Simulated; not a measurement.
A series of runs on BaZnPF (P4/nmm).

```xyz
8
Lattice="4.1563 0.0000 0.0000 0.0000 4.1563 0.0000 0.0000 0.0000 9.4574" Properties=species:S:1:pos:R:3 pbc="T T T"
Ba    2.0782    0.0000    3.1377
Ba    0.0000    2.0782    6.3197
Zn    2.0782    2.0782    0.0000
Zn    0.0000    0.0000    0.0000
P     0.0000    2.0782    1.4101
P     2.0782    0.0000    8.0473
F     2.0782    2.0782    4.7287
F     0.0000    0.0000    4.7287
```

The cell and positions come from the Crystallography Open Database and are kept as given unless a step says otherwise. Spin-orbit coupling is left out unless a run names it.

Gaps on one mesh (4×4×2 mesh, 681 empty bands, screening to 150 eV, PAW set soft_1 files) as the start is changed. Program: an electronic-structure code.

```
          run  U (eV)  start gap (eV)  G0W0 gap (eV)
          PBE       0           0.425          1.314
PBE+U(Zn-d,5)       5           0.489          1.364
PBE+U(Zn-d,6)       6           0.499          1.374
```

Question: Fit the last column against U by a straight line and predict the withheld run, PBE+U(Zn-d,2) (U = 2). How good is the prediction?

Least squares: the means are x = 3.667 and y = 1.351 eV; Σ(x − x̄)(y − ȳ) = 0.2073 and Σ(x − x̄)² = 20.67, so the slope is 0.01003.

G0W0: 1.314 +0.01003 x eV, with an r.m.s. residual of 0.000 eV. It predicts 1.334 eV; the run gave 1.334 eV, a miss of +0.000 eV, 0 % of the range of the series. The prediction is good.

The slopes are 0.013 (start) and 0.010 (G0W0) eV per unit.

Limits: not at the basis limit; d shell near the gap, gap tends to lie low; no spin-orbit coupling; coarse k mesh.

Measured cost of this study's runs, whether or not they are used above (G0W0, BaZnPF, 8 atoms, k-mesh 4×4×2, cutoff 420 eV, 681 empty bands, screening cutoff 150 eV, contour deformation), all on 1 × NVIDIA H100 80GB HBM3 (shared by up to 6 runs) with 2 threads of AMD EPYC 7R13 (Zen 3), shared host:

| level | runs | wall time |
| --- | --- | --- |
| PBE | 1 | 37 s |
| PBE+U | 3 | 39 to 53 s each |

[Paths, hosts, dates, memory and timing lines, banners, echoed tables and standing remarks are left out of the program output.]

[Logs are printed without paths, hosts, clocks, repeated set-up lines and the standing remarks that a program may print on its own settings, such as how far it seeks lower states.]

[Runs of the session that timed out or met a known fault of the program may be left out.]

[Cells called generated may have been cut or substituted from an entry of the Crystallography Open Database or the Materials Project.]

[Hosts, paths, dates, database ids (printed as entryN), source tags and the programs' standing remarks are cut or masked in the printed files.]
